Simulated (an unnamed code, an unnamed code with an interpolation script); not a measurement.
## CaTiO3 (I4/mcm): quasiparticle bands by Wannier interpolation

G0W0 gives levels on a mesh alone; what do the bands of CaTiO3 (I4/mcm) look like between the points?

Method: LDA, Wannier functions and G0W0, plane waves, PAW, in the unnamed code.

### Step 1. Starting point

It takes space group I4/mcm (No. 140, tetragonal). Conventional cell: a = 5.498 Å, b = 5.498 Å, c = 7.783 Å, α = 90.00°, β = 90.00°, γ = 90.00°. Nearest to Ca lie 12 O at 2.63 to 2.87 Å. Nearest to Ti lie 6 O at 1.95 Å. Nearest to O lie 2 Ti at 1.95 Å and 4 Ca at 2.75 Å. O has 2 Ti at 1.95 Å and 4 Ca at 2.63 to 2.87 Å nearest. Farther neighbours and most contacts between anions are not listed.

The cell and positions come from the Crystallography Open Database and are kept as given unless a step says otherwise.

### Step 2. LDA bands

Levels along a band path, at the cheap level, show where the edges lie and whether the meshes to come will hold them.

This step: DFT, LDA, plane waves, PAW; PAW set soft_1.

input.yaml reads:

```yaml
crystal:
  lattice:
    - [-2.7492, 2.7492, 3.8914]
    - [2.7492, -2.7492, 3.8914]
    - [2.7492, 2.7492, -3.8914]
  atoms:
    - { symbol: Ca, position: [0.75, 0.25, 0.5] }
    - { symbol: Ca, position: [0.25, 0.75, 0.5] }
    - { symbol: Ti, position: [0.0, 0.0, 0.0] }
    - { symbol: Ti, position: [0.5, 0.5, 0.0] }
    - { symbol: O, position: [0.25, 0.25, 0.0] }
    - { symbol: O, position: [0.75, 0.75, 0.0] }
    - { symbol: O, position: [0.7284, 0.2284, 0.9568] }
    - { symbol: O, position: [0.2284, 0.2716, 0.5] }
    - { symbol: O, position: [0.2716, 0.7716, 0.0432] }
    - { symbol: O, position: [0.7716, 0.7284, 0.5] }
kpoints:
  mp_grid: { grid: [4, 4, 4] }
  band_path:
    path:
      - [[0.0, 0.0, 0.0], [0.0, 0.0, 0.5], [0.25, 0.25, 0.25], [0.0, 0.5, 0.0], [0.0, 0.0, 0.0], [0.5, 0.5, -0.5], [0.37477884, 0.62522116, -0.37477884]]
      - [[-0.37477884, 0.37477884, 0.37477884], [0.0, 0.0, 0.0]]
      - [[0.0, 0.0, 0.5], [-0.24955767, 0.24955767, 0.5]]
      - [[0.5, 0.5, -0.24955767], [0.5, 0.5, -0.5]]
    npoints: 10
hamiltonian:
  xc: lda
  pseudopotentials: { kind: paw, paw: { folder: soft_1 }, xc_functional: pbe }
scf:
  occupations: { method: fermi_dirac, width: 0.02 }
  n_extra_bands: 62
output:
  eigenvalues: true
  fatbands: true
  write_density: true
  write_potential: true
  elf: true
  volumetric_format: npy
```

The run is started by

```sh
> dft run input.yaml --threads 3 --pin off --max-ram 92160MiB --backend cuda --events-out ev --progress --plain --runs-dir out --devices 1 --max-vram 13GiB
```

Numbers of over 12 decimals in the logs are rounded to 6 here.

The log of the run:

```text
scf.n_extra_bands = 62 over 40 filled bands (N_el = 80.0): the run solves 102 bands
GPUs: using 1 of 1 available (devices: 1).
Engine: dft, x86_64-unknown-linux-gnu
Pseudopotentials: kind: paw
Pseudopotential: Ca, paw, valence charge 10, recommended cutoff 420 eV (normal), soft_1/Ca.paw
Pseudopotential: Ti, paw, valence charge 12, recommended cutoff 420 eV (normal), soft_1/Ti.paw
Pseudopotential: O, paw, valence charge 6, recommended cutoff 420 eV (normal), soft_1/O.paw
Functional definition: SPW92
  exchange = slater_x
  correlation = pw_c
device memory: the entry about to start is reckoned to put 5.6 GiB on a device that reports 20.1 GiB free (of which the cap on the GPU budget leaves the run 13.0 GiB)
GPU FFT provider: cuFFT
GPU libraries: cuBLAS 13.8.2, cuFFT 12.4.0, cuSOLVER 12.3.4
Crystal: 10 atoms, lattice volume = 117.646 Å³
Basis set: ecut = 420 eV, 2277 PW (Γ)
Bands: 102, of which v1, the nominal top of the filled ones, is band 40 counted from 1 (39 counted from 0)
Symmetry: 16 space group operations
Space group: I4/mcm (ITA 140), of the structure as read, at distance tolerance 4.9e-5 Å
k-points: 13 of 64
Non-local potential: Ca, projectors of the file, l = 0: 3, l = 1: 2, l = 2: 2
Non-local potential: Ti, projectors of the file, l = 0: 3, l = 1: 2, l = 2: 3, l = 3: 1
Non-local potential: O, projectors of the file, l = 0: 2, l = 1: 2, l = 2: 1
PAW form: soft (Blöchl's): semilocal exchange-correlation on the pseudo side does not see the compensation charge
PAW frozen core: Ca, regenerated for the run's functional, and the local potential with it (the file was generated under x = pbe(κ = 0.804, μ = 0.219515), c = pbe(β = 0.066725))
PAW frozen core: Ti, regenerated for the run's functional, and the local potential with it (the file was generated under x = pbe(κ = 0.804, μ = 0.219515), c = pbe(β = 0.066725))
PAW frozen core: O, regenerated for the run's functional, and the local potential with it (the file was generated under x = pbe(κ = 0.804, μ = 0.219515), c = pbe(β = 0.066725))
PAW one-centre angular grid: Ca, 110 points (default); XC on 64 Gauss nodes
PAW one-centre angular grid: Ti, 590 points (default); XC on 64 Gauss nodes
PAW one-centre angular grid: O, 110 points (default); XC on 64 Gauss nodes
Initial density: superposition of atomic densities (chi_scale 0.1, normalization cell, long waves kept (reshape's long-wave potential 0.00 eV rms))
Initial wavefunctions: pseudopotential atomic-orbital guess
GPU buffer pool allocated for 64000 grid points (all kernels)
GPU transforms: local potential and band sums: pruned to the plane-wave sphere, on 40×40×40
Functional: x = slater, c = lda
SCF iter   1: F=—  HF=-11795.365282 eV  |F-HF|=—  |Δ(HF+E_count)|=         —  Δρ=5.79e-2  dr2=3.33e0  ethr=3.10e-3  ⟨swp⟩=5.9  Hψ=6711  notcnv=0  defer=268
preconditioner: auto → Resta (q_TF=auto, 2.558 Å⁻¹)  ε∞=2.2  [insulator: Δε(μ)=1.818 eV  Ē_g=24.308 eV  σ=0.020 eV  W_gap=1.00  n_scr=26 (ndim 8)  ℏωp=26.5 eV  f_vac=0.000  D(μ)=0.00/eV (n_scr^D=0)  ε∞_Penn≈2.2]
SCF iter   2: F=—  HF=-11794.511288 eV  |F-HF|=—  |Δ(HF+E_count)|=   8.54e-1  Δρ=2.38e-2  dr2=5.75e-1  ethr=3.10e-3  ⟨swp⟩=2.0  Hψ=1671  notcnv=0  defer=720
SCF iter   3: F=—  HF=-11794.455018 eV  |F-HF|=—  |Δ(HF+E_count)|=   5.63e-2  Δρ=7.54e-3  dr2=5.89e-2  ethr=7.19e-4  ⟨swp⟩=3.0  Hψ=1326  notcnv=0  defer=725
SCF iter   4: F=—  HF=-11794.451936 eV  |F-HF|=—  |Δ(HF+E_count)|=   3.08e-3  Δρ=7.00e-4  dr2=5.78e-4  ethr=7.36e-5  ⟨swp⟩=2.4  Hψ=911  notcnv=0  defer=725
SCF iter   5: F=—  HF=-11794.451539 eV  |F-HF|=—  |Δ(HF+E_count)|=   3.97e-4  Δρ=9.55e-5  dr2=8.00e-6  ethr=7.23e-7  ⟨swp⟩=2.0  Hψ=1106  notcnv=0  defer=725
SCF iter   6: F=—  HF=-11794.451691 eV  |F-HF|=—  |Δ(HF+E_count)|=   1.53e-4  Δρ=1.83e-5  dr2=3.07e-7  ethr=1.00e-8  ⟨swp⟩=2.0  Hψ=1436  notcnv=0  defer=725
SCF iter   7: F=-11794.451691 eV  HF=-11794.451691 eV  |F-HF|=1.99e-9  |Δ(HF+E_count)|=   6.36e-8  Δρ=3.38e-6  dr2=1.01e-8  ethr=1.25e-10  ⟨swp⟩=10.8  Hψ=8105  notcnv=0
SCF 1 converged in 7 iterations: F = -11794.451691 eV  dr2 = 1.01e-8
[...]
device memory: the entry about to start is reckoned to put 4.2 GiB on a device that reports 32.4 GiB free (of which the cap on the GPU budget leaves the run 13.0 GiB)
NSCF: frozen V_eff on 94 k-points
SCF converged after 7 iterations
Free energy (F): -11794.451691 eV
Harris-Foulkes:  -11794.451691 eV  (|F-HF|=1.99e-9)
Internal energy: -11794.451691 eV  (E = F + TS)
E sigma→0 (E₀):  -11794.451691 eV
Fermi energy:    9.476446 eV
--- Per-component energies (eV) ---
  E_band       = -604.749494
  E_kinetic    = 2065.541825
  E_local      = -5075.959363  (includes V_loc(G=0)·N_el)
  E_nonlocal   = 633.336275
  E_hartree    = 1838.812861
  E_xc         = -907.897483
  E_vxc        = -1152.739238  (∫ρ·V_xc dr)
  E_paw        = -4537.161381  (= ΣΔE_a)
  E_vpaw       = -752.555265  (= ΣTr[D̂ρ^β])
  E_aug_tail   = 0.004602  (compensation charges beyond the density's cutoff)
  E_ewald      = -5812.928791
  E_core_change = 1.799762  (= ΣΔE_core)
  E_smearing   = -0.000000  (= −TS)
  E_closure    = 0.000000  (closes the sum)
  Σ components = -11794.451691   (vs F -11794.451691, Δ=0.00e0)
--- Band table (eV; the first three rows and the last of 13) ---
  k-point 0: bands = [... 36 lower, 8.1420, 8.4158, 8.5408, 8.5408, 10.4056, 10.4056, 10.4116, 12.6603, ... 58 higher]
  k-point 1: bands = [... 36 lower, 7.8732, 7.9309, 7.9367, 8.5254, 10.4743, 11.4458, 11.4696, 12.5029, ... 58 higher]
  k-point 2: bands = [... 36 lower, 6.8566, 7.8421, 7.8563, 8.4874, 10.5557, 12.2753, 12.2882, 12.2927, ... 58 higher]
  k-point 12: bands = [... 36 lower, 6.8432, 7.8869, 7.8869, 8.4261, 10.5847, 12.2445, 12.2445, 12.4366, ... 58 higher]
```

It took 33 s on 1 × NVIDIA H100 80GB HBM3 (shared by 6 runs) with 3 threads of AMD EPYC 7R13 (Zen 3), shared host; peak memory 1 GiB.

The column dr2 measures how far the density is from self-consistency, as an energy; F and HF (Harris–Foulkes) agree once it is small.

Numbers from this step:

```
filled bands         : 40
gap                  : 1.861 eV
valence top at       : k = (0.000, 0.000, 0.100)
conduction bottom at : Γ
least direct gap     : 1.865 eV
```

The gap is indirect, with the least direct gap 0.003 eV higher.

ELF in the ac plane of the conventional cell at fractional y = 0.000, with atoms of Ca and Ti and O within 0.2 Å of it. It is the smooth field of the valence electrons, not physical close to the nuclei.

Ten even steps from '_' (0.02) to '@' (0.84), each cell a mean:
```
%%##::__..__________......++%%
**==______________________::++
==--..______--++==..____..::==
%%%%**..__==%%@@@@##..__==##%%
**@@%%::..##@@@@@@@@--..**@@##
**@@%%::..##@@@@@@@@--..**@@##
%%%%**..__==@@@@@@##..__==##%%
==--..______--**++::____..::==
**--______________________::++
%%##::__..__________......++%%
##%%--__....________......**%%
%%**..__..________________==##
==::________..::..________..--
****--..__::**%%##==____::++**
%%@@##::__**@@@@@@%%::__++%%%%
++%%%%--..##@@@@@@@@--..**@@##
%%@@##::__**@@@@@@%%::__++@@%%
##**==..__::**%%%%==____::++**
--::________..::::________..--
%%**..__..________________==##
##%%--__....________......**%%
```
Columns run along a (5.5 Å), rows up along c (7.8 Å), edges of the conventional cell, whose origin can differ from the input's. Atoms in or near the plane, at fractional coordinates: Ca at (0.50, 0.75), Ca at (0.50, 0.25), Ti at (0.00, 0.00), Ti at (0.00, 0.50), O at (0.00, 0.25), O at (0.00, 0.75).

Electrostatic potential energy in the ac plane of the conventional cell at fractional y = 0.000, with atoms of Ca and Ti and O within 0.2 Å of it. With pseudopotentials it is smooth inside the atoms' cores, unlike the true potential.

Ten even steps from '_' (-49 eV) to '@' (13 eV), each cell a mean:
```
::--**@@@@@@@@@@@@@@@@@@##==::
--++%%@@@@@@@@@@@@@@@@@@%%**==
##%%@@@@@@@@%%####%%@@@@@@%%##
++##@@@@@@##==::--**%%@@@@@@**
::==@@@@%%**..____==%%@@@@##--
::==@@@@%%**..____==%%@@@@**--
++##@@@@@@##==::--**%%@@@@%%**
##%%@@@@@@@@%%####%%@@@@@@@@##
==++%%@@@@@@@@@@@@@@@@@@%%**==
::--**@@@@@@@@@@@@@@@@@@##==::
::::++@@@@@@@@@@@@@@@@@@##--::
::--##@@@@@@@@@@@@@@@@@@%%++--
++##%%@@@@@@%%%%%%@@@@@@@@##**
##%%@@@@@@%%**++++##@@@@@@@@##
--**@@@@@@**::__..++%%@@@@%%==
..==@@@@%%**______--##@@@@**::
--**@@@@@@**::__..++%%@@@@##==
##%%@@@@@@%%**++++##@@@@@@@@##
**##%%@@@@@@%%%%%%@@@@@@@@%%**
::==##@@@@@@@@@@@@@@@@@@%%++--
::::++@@@@@@@@@@@@@@@@@@##--::
```
Columns run along a (5.5 Å; values clipped at the 3rd and 97th percentile), rows up along c (7.8 Å), edges of the conventional cell, whose origin can differ from the input's. Atoms in or near the plane, at fractional coordinates: Ca at (0.50, 0.75), Ca at (0.50, 0.25), Ti at (0.00, 0.00), Ti at (0.00, 0.50), O at (0.00, 0.25), O at (0.00, 0.75).

### Step 3. Wannier functions (O:2p Ti:3d) on 8×8×8

Localised functions give a small Hamiltonian that interpolates between mesh points at no cost.

This step: maximally localised Wannier functions, LDA, plane waves, PAW; PAW set soft_1.

input.yaml, the sections that differ from step 2:

```yaml
kpoints:
  mp_grid: { grid: [4, 4, 4] }
scf:
  occupations: { method: fixed }
  n_extra_bands: 62
output:
  wannier:
    kmesh: [8, 8, 8]
    projections: [{ species: O, l: p, shell: 2 }, { species: Ti, l: d, shell: 3 }]
    minimise: true
    write_hr: true
    seedname: w
    conv_tol: 1.0e-06
    max_iter: 20000
    stability_check: false
    disentanglement:
      window: [3.58, 17.45]
      frozen_window: [3.58, 13.31]
      conv_tol: 1.0e-08
# crystal, hamiltonian: as in step 2
```

The log of the run:

```text
[...]
GPUs: using 1 of 1 available (devices: 1).
[...]
GPU FFT provider: cuFFT
GPU libraries: cuBLAS 13.8.2, cuFFT 12.4.0, cuSOLVER 12.3.4
Crystal: 10 atoms, lattice volume = 117.646 Å³
Basis set: ecut = 420 eV, 2277 PW (Γ)
Bands: 102, of which v1, the nominal top of the filled ones, is band 40 counted from 1 (39 counted from 0)
Symmetry: 16 space group operations
[...]
k-points: 13 of 64
[...]
GPU buffer pool allocated for 64000 grid points (all kernels)
[...]
SCF iter   1: F=—  HF=-11795.365257 eV  |F-HF|=—  |Δ(HF+E_count)|=         —  Δρ=5.80e-2  dr2=3.35e0  ethr=3.10e-3  ⟨swp⟩=4.0  Hψ=5003  notcnv=0  defer=730
[...]
SCF iter  10: F=-11794.451691 eV  HF=-11794.451691 eV  |F-HF|=1.02e-9  |Δ(HF+E_count)|=   9.43e-9  Δρ=1.05e-6  dr2=1.38e-9  ethr=2.82e-11  ⟨swp⟩=1.0  Hψ=2214  notcnv=0
SCF 1 converged in 10 iterations: F = -11794.451691 eV  dr2 = 1.38e-9
[...]
NSCF: frozen V_eff on 13 k-points
the band table was solved once the SCF had ended and its energy, with any forces and stress, was formed, with the checks that follow a solve (4771 applications of the Hamiltonian). They found nothing against the state; the energy, forces and stress were not computed again (output.eigenvalues in the input reference)
[...]
the Wannier pass solved 63 of the 512 points of its mesh, and has the states at the others by symmetry: states obtained by the crystal's operations at points that were solved too leave a residual of 3.30e-13 eV (read by the count's bands and the next), within 6.67e-6 eV
SCF converged after 10 iterations
Free energy (F): -11794.451691 eV
[...]
Internal energy: -11794.451691 eV  (E = F + TS)
E sigma→0 (E₀):  -11794.451691 eV
Fermi energy:    8.540803 eV
[...]
--- Band table (eV; the first three rows and the last of 13) ---
  k-point 0: bands = [... 36 lower, 8.1421, 8.4159, 8.5408, 8.5408, 10.4056, 10.4056, 10.4117, 12.6604, ... 58 higher]
  k-point 1: bands = [... 36 lower, 7.8732, 7.9309, 7.9367, 8.5255, 10.4744, 11.4458, 11.4697, 12.5030, ... 58 higher]
  k-point 2: bands = [... 36 lower, 6.8566, 7.8421, 7.8563, 8.4874, 10.5557, 12.2754, 12.2883, 12.2928, ... 58 higher]
  k-point 12: bands = [... 36 lower, 6.8432, 7.8869, 7.8869, 8.4261, 10.5847, 12.2446, 12.2446, 12.4367, ... 58 higher]
Wannier search: line search 1 of at most 20000: gauge-dependent spread (as the search counts it) 0.8857842 Å², largest recent change 7.1e-2 Å² against conv_tol 1.0e-6 Å², 0 stops escaped
```

It took 38 s on 1 × NVIDIA H100 80GB HBM3 (shared by 6 runs) with 3 threads; peak memory 2.1 GiB; 60 s of CPU time.

This step gave:

* gauge-invariant spread: 25.55 Å²
* diagonal spread: 1.07e-4 Å²
* off-diagonal spread: 0.5418 Å²
* total spread: 26.09 Å²
* least projectability: 0.2126
* localisation steps: 57
* disentanglement steps: 135
* r.m.s. interpolation error: 2.27e-4 eV
* r.m.s. error near the gap: 2.96e-4 eV

Near the gap the model misses directly solved bands by 0.3 meV r.m.s. and by 5 meV at most in the window tested. This tests the starting bands, not the corrections carried with them.

Wannier functions, by row:

```csv
function,x (Å),y (Å),z (Å),spread (Å²),nearest atom,distance (Å)
1,0,0,1.946,0.749,O5,0
2,0,0,1.946,0.987,O5,0
3,0,0,1.946,0.987,O5,0
4,0,0,5.837,0.749,O6,0
5,0,0,5.837,0.987,O6,0
6,0,0,5.837,0.987,O6,0
7,1.244,3.994,0,0.995,O7,0.016
8,1.242,3.998,0,0.872,O7,0.015
9,1.249,3.992,0,0.872,O7,0.015
10,1.505,1.244,0,0.995,O8,0.016
11,1.507,1.249,0,0.872,O8,0.015
12,1.5,1.242,0,0.872,O8,0.015
13,1.505,-1.244,3.891,0.995,O9,0.016
14,1.507,-1.249,3.891,0.872,O9,0.015
15,1.5,-1.242,3.891,0.872,O9,0.015
16,1.244,1.505,3.891,0.995,O10,0.016
17,1.242,1.5,3.891,0.872,O10,0.015
18,1.249,1.507,3.891,0.872,O10,0.015
19,0,0,0,0.756,Ti3,0
20,0,0,0,1.033,Ti3,0
21,0,0,0,1.033,Ti3,0
22,0,0,0,1.035,Ti3,0
23,0,0,0,0.986,Ti3,0
24,0,0,3.891,0.756,Ti4,0
25,0,0,3.891,1.033,Ti4,0
26,0,0,3.891,1.033,Ti4,0
27,0,0,3.891,1.035,Ti4,0
28,0,0,3.891,0.986,Ti4,0
```

Frozen up to 4.76 eV; above it the model need not follow the bands. Electronic bands along the path, in eV, zero at the valence-band top:

```csv
point,band 37,band 38,band 39,band 40,band 41,band 42,band 43,band 44
Γ,-0.40,-0.13,0.00,0.00,1.86,1.86,1.87,4.12
halfway,-0.67,-0.61,-0.61,-0.02,1.93,2.90,2.93,3.96
X,-1.69,-0.70,-0.69,-0.06,2.01,3.73,3.74,3.75
halfway,-1.35,-1.06,-0.90,-0.19,2.33,3.58,3.74,3.74
P,-1.29,-1.29,-0.64,-0.64,2.99,2.99,3.75,3.75
halfway,-1.14,-1.14,-0.63,-0.63,3.09,3.09,3.58,3.58
N,-0.85,-0.85,-0.58,-0.58,3.30,3.30,3.36,3.36
halfway,-0.80,-0.38,-0.38,-0.20,2.38,2.47,2.49,4.06
Γ,-0.40,-0.13,0.00,0.00,1.86,1.86,1.87,4.12
halfway,-0.66,-0.57,-0.57,-0.12,1.95,2.92,2.92,4.04
M,-1.70,-0.66,-0.66,-0.12,2.04,3.70,3.70,3.89
halfway,-1.61,-0.88,-0.75,-0.17,2.20,3.65,3.67,3.87
S,-1.43,-1.20,-0.92,-0.31,2.58,3.49,3.55,3.84
jump to S0,-1.43,-1.20,-0.92,-0.31,2.58,3.49,3.55,3.84
halfway,-0.85,-0.59,-0.52,-0.24,2.49,2.63,2.86,3.82
Γ,-0.40,-0.13,0.00,0.00,1.86,1.86,1.87,4.12
jump to X,-1.69,-0.70,-0.69,-0.06,2.01,3.73,3.74,3.75
halfway,-1.33,-1.04,-0.91,-0.19,2.32,3.55,3.74,3.74
R,-1.30,-1.27,-0.64,-0.63,2.96,3.00,3.71,3.82
jump to G,-1.30,-1.27,-0.64,-0.63,2.96,3.00,3.71,3.82
halfway,-1.35,-1.01,-0.87,-0.23,2.36,3.52,3.69,3.84
M,-1.70,-0.66,-0.66,-0.12,2.04,3.70,3.70,3.89
```

The same for Kohn-Sham, solved directly:

```csv
point,band 37,band 38,band 39,band 40,band 41,band 42,band 43,band 44
Γ,-0.40,-0.13,0.00,0.00,1.86,1.86,1.87,4.12
X,-1.69,-0.70,-0.69,-0.06,2.01,3.73,3.74,3.75
P,-1.29,-1.29,-0.64,-0.64,2.99,2.99,3.75,3.75
N,-0.85,-0.85,-0.58,-0.58,3.30,3.30,3.36,3.36
Γ,-0.40,-0.13,0.00,0.00,1.86,1.86,1.87,4.12
M,-1.70,-0.66,-0.66,-0.12,2.04,3.70,3.70,3.89
S,-1.43,-1.20,-0.92,-0.31,2.58,3.49,3.55,3.84
S0,-1.43,-1.20,-0.92,-0.31,2.58,3.49,3.55,3.84
Γ,-0.40,-0.13,0.00,0.00,1.86,1.86,1.87,4.12
X,-1.69,-0.70,-0.69,-0.06,2.01,3.73,3.74,3.75
R,-1.30,-1.27,-0.64,-0.63,2.96,3.00,3.71,3.82
G,-1.30,-1.27,-0.64,-0.63,2.96,3.00,3.71,3.82
M,-1.70,-0.66,-0.66,-0.12,2.04,3.70,3.70,3.89
```

(Continued in part 2 of 2.)

[Paths, hosts, dates, memory and timing lines, banners, echoed tables and standing remarks are left out of the program output.]

[Logs are printed without paths, hosts, clocks, repeated set-up lines and the standing remarks that a program may print on its own settings, such as how far it seeks lower states.]

[Runs of the session that timed out or met a known fault of the program may be left out.]

[Hosts, paths, dates, database ids (printed as entryN), source tags and the programs' standing remarks are cut or masked in the printed files.]
